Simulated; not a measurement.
Wanted: a high index at 1550 nm with the onset over 1.2 eV, as computed with an electronic-structure code, PBEsol, independent particles, without spin-orbit coupling.

Question: Which candidate fits best?
A. MoSe2 (P6_3/mmc)
B. Bi2Te3 (R-3m)
C. GaN (P6_3mc)
D. SiC (P6_3mc)
E. CsPbCl3 (Pm-3m)

Answer: A. MoSe2: onset 1.38 eV, n(1550 nm) = 4.35, ε∞ 17.43/10.71; Bi2Te3: onset 0.55 eV, n(1550 nm) = 8.18, ε∞ 45.59/43.26; SiC: onset 4.58 eV, n(1550 nm) = 2.71, ε∞ 7.27/7.85; GaN: onset 1.93 eV, n(1550 nm) = 2.47, ε∞ 6.01/6.13; CsPbCl3: onset 1.84 eV, n(1550 nm) = 2.14, ε∞ 4.45. Onset means α over 10⁴ cm⁻¹ along the first axis, or the direct gap if that lies higher, at a semilocal gap, which is as a rule too small; an indirect gap lets a real crystal absorb weakly lower down.

Wall times in the study that this comes from, which may hold more runs than are used here (cutoff 420 eV), on shared hosts:

| run | level | formula | atoms | k-mesh | dense mesh | hardware | wall time |
| --- | --- | --- | --- | --- | --- | --- | --- |
| SCF and bands | PBE | Bi2Te3 | 5 | 6×6×6 | – | 4 threads of Arm Neoverse V1 | 9.8 s |
| SCF and optical response | PBEsol | Bi2Te3 | 5 | 6×6×6 | 8×8×8 | 4 threads of Arm Neoverse V1 | 15 min |
| SCF and bands | PBE | SiC | 4 | 8×8×5 | – | 4 threads of Arm Neoverse V1 | 1.5 s |
| SCF and optical response | PBEsol | SiC | 4 | 8×8×5 | 12×12×6 | 4 threads of Arm Neoverse V1 | 21 s |
| SCF and bands | PBE | MoSe2 | 6 | 8×8×2 | – | 4 threads of Arm Neoverse V2 | 4.5 s |
| SCF and optical response | PBEsol | MoSe2 | 6 | 8×8×2 | 9×9×2 | 4 threads of Arm Neoverse V2 | 97 s |
| SCF and bands | PBE | GaN | 4 | 8×8×5 | – | 4 threads of Arm Neoverse V2 | 1.6 s |
| SCF and optical response | PBEsol | GaN | 4 | 8×8×5 | 12×12×6 | 4 threads of Arm Neoverse V2 | 35 s |
| SCF and bands | PBEsol | CsPbCl3 | 5 | 5×5×5 | – | 4 threads of Intel Xeon at 2.50GHz (Skylake/Cascade Lake) | 5.5 s |
| SCF and optical response | PBEsol | CsPbCl3 | 5 | 5×5×5 | 4×4×4 | 4 threads of Intel Xeon at 2.50GHz (Skylake/Cascade Lake) | 23 s |
